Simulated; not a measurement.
# Vibrations at H_i in SrAl2S4 (Cccm)

Aim: the vibrational modes that H_i brings to SrAl2S4 (Cccm) at charge +1. Model: a cell of 56 host atoms with 1 H put in, relaxed beforehand.

Main program and level: unnamed code; plane-wave PAW DFT, PBEsol; finite-displacement force constants among the atoms nearest to a defect, the others at rest.

**1. The structure**

The cell holds 57 atoms: 8 Sr, 16 Al, 32 S and 1 H. Cell: a = 14.695 Å, b = 11.978 Å, c = 11.937 Å, α = 75.8°, β = 52.2°, γ = 52.0°. It derives from SrAl2S4 (space group Cccm). Nearest the centre at fractional (0.287, 0.713, 0.715): H57 at 1.43 Å, S26 at 1.46 Å, S30 at 1.98 Å, Al14 at 2.70 Å, Sr6 at 2.79 Å, Sr2 at 2.83 Å, Al10 at 2.88 Å, S48 at 3.12 Å. The cell carries charge +1.

The cell's shortest repeat is 11.8 Å.

**2. Vibrational modes, charge +1**

Displacing only the atoms next to the defect is far cheaper than the whole cell and serves for modes that stay there; each atom costs up to six self-consistent solves.

The 7 atoms nearest to the defect's light atom are displaced in turn, the others stay at rest.

phon.qp1/input.yaml

```yaml
crystal:
  lattice:
    - [0.0, 10.36681709, 10.41477452]
    - [5.91708563, 0.0, 10.41477452]
    - [5.91708563, 10.36681709, 0.0]
  atoms:
    - { symbol: Sr, position: [0.37145976133, 0.88003636894, 0.12730397798] }
    - { symbol: Sr, position: [0.36218044432, 0.90174292244, 0.64209798434] }
    - { symbol: Sr, position: [0.87407933552, 0.37485115404, 0.1273913245] }
    - { symbol: Sr, position: [0.8717913669, 0.37877594698, 0.62580346829] }
    - { symbol: Sr, position: [0.11970666249, 0.62643129868, 0.37636603249] }
    - { symbol: Sr, position: [0.11018787044, 0.62767837682, 0.89562199311] }
    - { symbol: Sr, position: [0.62438934711, 0.1251770426, 0.3762352377] }
    - { symbol: Sr, position: [0.62184333486, 0.12604649704, 0.87976234597] }
    - { symbol: Al, position: [0.1165242141, 0.88319647293, 0.11901065982] }
    - { symbol: Al, position: [0.1076146528, 0.89429995106, 0.62087406708] }
    - { symbol: Al, position: [0.61959272259, 0.3807825266, 0.1167454709] }
    - { symbol: Al, position: [0.61717151092, 0.37705043601, 0.62335112373] }
    - { symbol: Al, position: [0.38038780142, 0.61538428194, 0.36693321882] }
    - { symbol: Al, position: [0.37810898542, 0.62035618089, 0.88084352538] }
    - { symbol: Al, position: [0.87965414517, 0.11909385384, 0.38079865581] }
    - { symbol: Al, position: [0.87996134081, 0.12034247197, 0.88252136742] }
    - { symbol: Al, position: [0.36744671632, 0.13242860011, 0.37200424253] }
    - { symbol: Al, position: [0.36886082684, 0.13333343623, 0.87272636658] }
    - { symbol: Al, position: [0.86421894097, 0.63203402589, 0.37419883767] }
    - { symbol: Al, position: [0.86631429725, 0.63225017718, 0.8726775446] }
    - { symbol: Al, position: [0.12637634819, 0.36994404329, 0.1373452683] }
    - { symbol: Al, position: [0.12616457578, 0.37578830013, 0.63329619003] }
    - { symbol: Al, position: [0.6254338429, 0.8703384328, 0.13745859938] }
    - { symbol: Al, position: [0.62944474539, 0.87279102614, 0.63454672485] }
    - { symbol: S, position: [0.32151437893, 0.67936017343, 0.09051299682] }
    - { symbol: S, position: [0.31298580941, 0.65719022212, 0.594787661] }
    - { symbol: S, position: [0.82168814661, 0.17814037943, 0.09288258866] }
    - { symbol: S, position: [0.82392855062, 0.17522747263, 0.59166781122] }
    - { symbol: S, position: [0.17270547714, 0.82546293306, 0.4112381248] }
    - { symbol: S, position: [0.174048594, 0.82476334813, 0.90715938077] }
    - { symbol: S, position: [0.67286524724, 0.32414384133, 0.41191637228] }
    - { symbol: S, position: [0.67787949492, 0.32374306875, 0.90591925677] }
    - { symbol: S, position: [0.33832434686, 0.16115217956, 0.07911751432] }
    - { symbol: S, position: [0.33861999086, 0.16819561571, 0.57554703541] }
    - { symbol: S, position: [0.83548958036, 0.65875574769, 0.08006064891] }
    - { symbol: S, position: [0.83798916122, 0.6597605294, 0.57781218977] }
    - { symbol: S, position: [0.15629033208, 0.34241725813, 0.42903103849] }
    - { symbol: S, position: [0.15632285267, 0.34151528805, 0.93128489973] }
    - { symbol: S, position: [0.65452410809, 0.84492138033, 0.43186291447] }
    - { symbol: S, position: [0.65508904207, 0.84287121407, 0.93158116808] }
    - { symbol: S, position: [0.41341438331, 0.91825997754, 0.34192369112] }
    - { symbol: S, position: [0.41700816751, 0.91976523678, 0.83721821085] }
    - { symbol: S, position: [0.91277274159, 0.41896097825, 0.33720803848] }
    - { symbol: S, position: [0.91581607779, 0.41901685551, 0.83416292475] }
    - { symbol: S, position: [0.0803062305, 0.08385536428, 0.16813253102] }
    - { symbol: S, position: [0.08320609349, 0.08341413725, 0.66897620333] }
    - { symbol: S, position: [0.58075602075, 0.58384227498, 0.16761672882] }
    - { symbol: S, position: [0.57306677186, 0.58796667577, 0.66072443713] }
    - { symbol: S, position: [0.07783646993, 0.5835701708, 0.17364376118] }
    - { symbol: S, position: [0.0783982097, 0.5879047463, 0.67183050121] }
    - { symbol: S, position: [0.58154616071, 0.08129707779, 0.1701710066] }
    - { symbol: S, position: [0.58142724893, 0.085278928, 0.67072299739] }
    - { symbol: S, position: [0.4162478765, 0.41545174979, 0.32501084804] }
    - { symbol: S, position: [0.41382577123, 0.41844386411, 0.83668866686] }
    - { symbol: S, position: [0.9161512809, 0.91813187459, 0.33197544152] }
    - { symbol: S, position: [0.91761765155, 0.91801544235, 0.83385735999] }
    - { symbol: H, position: [0.4223382929, 0.64539934835, 0.57298648043] }
  host:
    repeats: [1, 1, 1]
    atoms:
      - { symbol: Sr, position: [0.375, 0.875, 0.125] }
      - { symbol: Sr, position: [0.375, 0.875, 0.625] }
      # ... 54 more atoms of the perfect host
total_charge: 1
basis:
  ecutwfc: 420
  xc_grid: 2
hamiltonian:
  xc: pbesol
kpoints:
  mp_grid: { grid: [1, 1, 1] }
scf:
  occupations: { method: fermi_dirac, width: 0.01 }
  max_iter: 100
output: {}
checkpoint:
  read: "../qp1.relax_smeared.run"
  write: "../phon.qp1.run"
  compress: false
  write_wavefunctions: false
  write_every: 100000
phonons:
  supercell: [1, 1, 1]
  displaced_sites: [1, 11, 12, 25, 30, 47, 56]
```

Command:

```bash
$ dft run input.yaml --threads 4 --pin off --max-ram 7536MiB --backend cpu --events-out ev --progress --plain --runs-dir out
```

Numbers of over 12 decimals in the logs are rounded to 6 here.

What it wrote:

```text
[... repeated set-up lines and file paths are left out, and long positions are rounded to six places ...]
Engine: dft, x86_64-unknown-linux-gnu
Pseudopotentials: kind: paw
Pseudopotential: Sr, paw, valence charge 10, recommended cutoff 420 eV (normal), Sr.paw
Pseudopotential: Al, paw, valence charge 3, recommended cutoff 420 eV (normal), Al.paw
Pseudopotential: S, paw, valence charge 6, recommended cutoff 420 eV (normal), S.paw
Pseudopotential: H, paw, valence charge 1, recommended cutoff 420 eV (normal), H.paw
Functional definition: PBEsol
  exchange = pbesol_x
  correlation = pbesol_c
Crystal: 57 atoms, lattice volume = 1277.713 Å³
Basis set: ecut = 420 eV, 24919 PW (Γ), exchange–correlation on 200×162×160 points (8 copies of the dense FFT grid, shifted against one another)
Bands: 217, of which v1, the nominal top of the filled ones, is band 160 counted from 1 (159 counted from 0)
Symmetry: 1 space group operations
k-points: 1
Non-local potential: Sr, projectors of the file, l = 0: 3, l = 1: 2, l = 2: 2
Non-local potential: Al, projectors of the file, l = 0: 2, l = 1: 2, l = 2: 1
Non-local potential: S, projectors of the file, l = 0: 2, l = 1: 2, l = 2: 2
Non-local potential: H, projectors of the file, l = 0: 2, l = 1: 1
PAW form: soft (Blöchl's): semilocal exchange-correlation on the pseudo side does not see the compensation charge
PAW frozen core: Sr, regenerated for the run's functional, and the local potential with it (the file was generated under x = pbe(κ = 0.804, μ = 0.219515), c = pbe(β = 0.066725))
PAW frozen core: Al, regenerated for the run's functional, and the local potential with it (the file was generated under x = pbe(κ = 0.804, μ = 0.219515), c = pbe(β = 0.066725))
PAW frozen core: S, regenerated for the run's functional, and the local potential with it (the file was generated under x = pbe(κ = 0.804, μ = 0.219515), c = pbe(β = 0.066725))
PAW one-centre angular grid: Sr, 110 points (default); XC on 64 Gauss nodes
PAW one-centre angular grid: Al, 110 points (default); XC on 64 Gauss nodes
PAW one-centre angular grid: S, 110 points (default); XC on 64 Gauss nodes
PAW one-centre angular grid: H, 110 points (default); XC on 64 Gauss nodes
Initial density: read from a saved state, or passed on in memory by an earlier SCF of this step, an earlier step, the calling program or the single point that the run made first
Initial wavefunctions: those read from a saved state, or passed on in memory by an earlier step or the calling program
Functional: x = pbesol(κ = 0.804, μ = 0.123457), c = pbesol(β = 0.046)
iter 1 solved again at ethr=6.92e-12 eV; its pass at ethr=3.10e-3 eV (dr2=2.21e-8 eV) is discarded
SCF iter   1: F=—  HF=-64750.197691 eV  |F-HF|=—  |Δ(HF+E_count)|=         —  Δρ=9.73e-7  dr2=2.20e-8  ethr=6.92e-12  ⟨swp⟩=3.0  Hψ=607  notcnv=0
preconditioner: auto → Resta (q_TF=auto, 2.166 Å⁻¹)  ε∞=3.5  [insulator: Δε(μ)=3.423 eV  Ē_g=11.391 eV  σ=0.010 eV  W_gap=1.00  n_scr=192 (ndim 8)  ℏωp=18.1 eV  f_vac=0.036  D(μ)=0.00/eV (n_scr^D=0)  ε∞_Penn≈3.5]
SCF iter   2: F=—  HF=-64750.197691 eV  |F-HF|=—  |Δ(HF+E_count)|=   2.04e-9  Δρ=5.27e-7  dr2=5.53e-9  ethr=6.87e-12  ⟨swp⟩=2.0  Hψ=243  notcnv=0
SCF iter   3: F=—  HF=-64750.197691 eV  |F-HF|=—  |Δ(HF+E_count)|=   3.57e-9  Δρ=2.03e-7  dr2=1.01e-9  ethr=1.73e-12  ⟨swp⟩=2.0  Hψ=328  notcnv=0
SCF iter   4: F=-64750.197691 eV  HF=-64750.197691 eV  |F-HF|=4.37e-11  |Δ(HF+E_count)|=  9.31e-10  Δρ=3.40e-8  dr2=3.28e-11  ethr=1.00e-12  ⟨swp⟩=4.0  Hψ=981  notcnv=0
SCF 1 converged in 4 iterations: F = -64750.197691 eV  dr2 = 3.28e-11
[...]
SCF 2 converged in 7 iterations: F = -64750.197671 eV  dr2 = 3.27e-12
[...]
SCF 3 converged in 4 iterations: F = -64750.197660 eV  dr2 = 5.26e-12
[...]
SCF 4 converged in 8 iterations: F = -64750.197621 eV  dr2 = 1.37e-12
[...]
SCF 5 converged in 5 iterations: F = -64750.197654 eV  dr2 = 2.26e-12
[...]
SCF 6 converged in 8 iterations: F = -64750.197640 eV  dr2 = 1.77e-12
[...]
SCF 7 converged in 5 iterations: F = -64750.197649 eV  dr2 = 2.12e-12
[...]
SCF 8 converged in 8 iterations: F = -64750.197687 eV  dr2 = 2.33e-12
[...]
SCF 9 converged in 4 iterations: F = -64750.197678 eV  dr2 = 5.62e-12
[...]
SCF 10 converged in 8 iterations: F = -64750.197673 eV  dr2 = 1.41e-12
[...]
SCF 11 converged in 5 iterations: F = -64750.197679 eV  dr2 = 3.13e-12
[...]
SCF 12 converged in 7 iterations: F = -64750.197678 eV  dr2 = 6.18e-12
[...]
SCF 13 converged in 5 iterations: F = -64750.197671 eV  dr2 = 3.38e-12
[...]
SCF 14 converged in 8 iterations: F = -64750.197635 eV  dr2 = 1.27e-12
[...]
SCF 39 converged in 4 iterations: F = -64750.197660 eV  dr2 = 5.95e-12
[...]
SCF 40 converged in 8 iterations: F = -64750.197657 eV  dr2 = 1.07e-12
[...]
SCF 41 converged in 5 iterations: F = -64750.197648 eV  dr2 = 5.67e-12
[...]
SCF 42 converged in 7 iterations: F = -64750.197679 eV  dr2 = 3.45e-12
[...]
SCF 43 converged in 5 iterations: F = -64750.197678 eV  dr2 = 3.38e-12
SCF converged after 4 iterations
Free energy (F): -64750.197691 eV
Harris-Foulkes:  -64750.197691 eV  (|F-HF|=4.37e-11)
Internal energy: -64750.197691 eV  (E = F + TS)
E sigma→0 (E₀):  -64750.197691 eV
Fermi energy:    6.201421 eV
--- Per-component energies (eV) ---
  E_band       = -985.204827
  E_kinetic    = 5787.384720
  E_local      = -10274.732066  (includes V_loc(G=0)·N_el)
  E_nonlocal   = 2702.038960
  E_hartree    = 2968.161868
  E_xc         = -5101.983921
  E_vxc        = -4583.737116  (∫ρ·V_xc dr)
  E_paw        = -47127.543972  (= ΣΔE_a)
  E_vpaw       = -552.482001  (= ΣTr[D̂ρ^β])
  E_aug_tail   = -0.001102  (compensation charges beyond the density's cutoff)
  E_ewald      = -13706.885559
  E_core_change = 3.363381  (= ΣΔE_core)
  E_smearing   = -0.000000  (= −TS)
  E_closure    = 0.000000  (closes the sum)
  E_deformation_potential = 12.312432  (in the stress; not in F)
  Σ components = -64750.197691   (vs F -64750.197691, Δ=0.00e0)
--- Forces (eV/Å), atoms counted from 1 ---
  atom   1  Sr    -0.00088971     0.00140962    -0.00068256
  atom   2  Sr     0.00176081    -0.00119066     0.00137690
  [... 3 atoms left out ...]
  atom   6  Sr    -0.00030109     0.00098426     0.00120485
  [... 3 atoms left out ...]
  atom  10  Al    -0.00223384     0.00339223    -0.00177155
  [... 1 atom left out ...]
  atom  12  Al    -0.00031875     0.00001692     0.00180850
  [... 1 atom left out ...]
  atom  14  Al    -0.00051425    -0.00001228     0.00155044
  [... 11 atoms left out ...]
  atom  26  S      0.00225952    -0.00642905    -0.00172837
  [... 3 atoms left out ...]
  atom  30  S      0.00044576    -0.00090027    -0.00042307
  [... 17 atoms left out ...]
  atom  48  S      0.00093486    -0.00083737    -0.00204178
  [... 5 atoms left out ...]
  atom  54  S      0.00068586    -0.00024837    -0.00270403
  [... 2 atoms left out ...]
  atom  57  H     -0.00070471     0.00103626     0.00236872
  max |Σ_I F_I| component: 1.18e-6 eV/Å
--- Band table (eV) ---
  k-point 0: bands = ["-29.1504", "-29.0151", "-29.0068", "-28.9792", [... 209 left out ...] "10.6910", "10.7172", "10.7526", "10.7658"]
--- Phonons: 42 displaced members + reference (amplitude 0.0025 Å, Σ member SCF iterations 259) ---
  symmetry images taken by strict's conditions (phonons.symmetry_images: auto; settled by no image being taken that strict refuses)
  force constants formed among 7 of 57 sites (Sr 1, Al 11, Al 12, S 25, S 30, S 47, H 56); the other 50 at rest. The modes move the named sites alone.
  the frequencies, the zero-point energy and the sums are of the block with the acoustic sum rule laid on its rows. Row sums over every site: 4.3e-4 eV/Å² at the most
  transpose residual: 1.4e-4 eV/Å²
  largest component of a force at the reference: 6.4e-3 eV/Å on a named site, 4.1e-3 eV/Å on a site at rest
  frequencies among the named sites at Γ of the cell (cm⁻¹): 86.67 113.39 124.36 129.28 148.20 173.96 192.08 195.83 213.20 233.12 273.12 290.52 342.77 360.79 362.89 404.16 426.67 459.32 488.67 636.67 2351.43
  unstable modes among the named sites: 0
  frequencies as built, with no sum rule (cm⁻¹): 86.67 113.39 124.36 129.28 148.20 173.96 192.08 195.83 213.20 233.12 273.12 290.52 342.77 360.79 362.89 404.16 426.67 459.32 488.69 636.63 2351.43
  zero-point energy: 0.496378 eV/cell   skipped modes (ω ≤ 0): 0
  not written: the harmonic force-constant file, the file of eigenvectors (these modes' are written with the force constants), the density of states and the dispersion, which are of every site
```

It took 1.8 min on 4 threads of Intel Xeon 6975P-C (Granite Rapids), shared host; peak memory 1.5 GiB.

Reading the cycles: dr2 is the Hartree energy of the density residual (eV), the measure of convergence; HF is the Harris–Foulkes estimate of the energy, which meets the free energy F at convergence.

Frequencies (cm⁻¹): 87, 113, 124, 129, 148, 174, 192, 196, 213, 233, 273, 291, 343, 361, 363, 404, 427, 459, 489, 637, 2351.

The highest modes, neighbours within 0.3 cm⁻¹ together, with the atoms that hold the largest share of the mass-weighted motion:

```csv
mode (cm⁻¹),modes,mostly on,share
2351,1,H57,0.97
637,1,H57,0.96
489,1,H57,0.74
459,1,Al12,0.62
427,1,Al13,0.74
404,1,Al12,0.50
363,1,2 Al atoms,0.84
361,1,2 Al atoms,0.86
343,1,Al13,0.73
291,1,S48,0.85
273,1,S31,0.87
233,1,Al12 and 2 S,0.98
```

Displacements in the mode at 2351 cm⁻¹, the longest set to 1:

```csv
atom,x,y,z
H57,-0.14,0.63,0.77
S26,0.00,-0.02,-0.02
```

The same force constants with one atom's mass changed (harmonic; one of equivalent atoms and modes; a selection: the three modes with most weight on each atom were tried, and rows pass where the shift fits the atom's share). 0.113 u is the muon, whose zero-point motion makes the harmonic value poor.

```csv
atom,mass (u),new mass (u),mode (cm⁻¹),with the new mass (cm⁻¹),old over new
H57,1.008,0.113,2351,6912,0.340
H57,1.008,2.014,2351,1690,1.392
H57,1.008,2.014,637,473,1.345
H57,1.008,3.016,2351,1402,1.677
S48,32.060,33.968,404,400,1.010
S48,32.060,33.968,290,284,1.024
S26,32.060,33.968,213,208,1.026
S26,32.060,33.968,192,189,1.015
S26,32.060,33.968,148,144,1.027
S48,32.060,33.968,129,127,1.016
```

**3. What came out**

* atoms displaced: 7
* highest modes: 2351, 637, 489, 459 cm⁻¹
* highest mode lies on: H57, share 0.97

**Reading.** The highest mode among the displaced atoms lies at 2351 cm⁻¹, with a share of 0.97 on H57. More than 3 % above the host's highest zone-centre mode (512 cm⁻¹, from a linear-response run of the host's unit cell, which may be at another functional or a lower cutoff, so it is good to some per cent) lie 2351 cm⁻¹ (H57), 637 cm⁻¹ (H57). A mode above the host's spectrum can't spread into the crystal, and holding atoms can only lower the highest mode, so that one is local unless the host has higher modes off the zone centre. In the relaxed cell the nearest neighbours of H57 are S26 at 1.38 Å, S48 at 2.66 Å and Sr2 at 2.81 Å. Deuterium moves the 2351 cm⁻¹ mode to 1690 cm⁻¹, a ratio of 1.392 against √2 = 1.414 for a hydrogen on a fixed wall. These values are harmonic: anharmonicity lowers a free stretch of hydrogen by some per cent, and for hydrogen in a short hydrogen bond or a bridge it is much larger. Limits: harmonic modes at zero temperature, the far atoms held, one cell of 57 atoms sampled at the zone centre, and PBEsol's own bond lengths, which move frequencies by a few per cent.

[Logs are printed without paths, hosts, clocks, repeated set-up lines and the standing remarks that a program may print on its own settings, such as how far it seeks lower states.]

[Hosts, paths, dates, database ids (printed as entryN), source tags and the programs' standing remarks are cut or masked in the printed files.]

[For some hosts the program warned that the k-mesh of the response run may be too coarse for force constants and the static dielectric constant; such warnings are not shown here.]
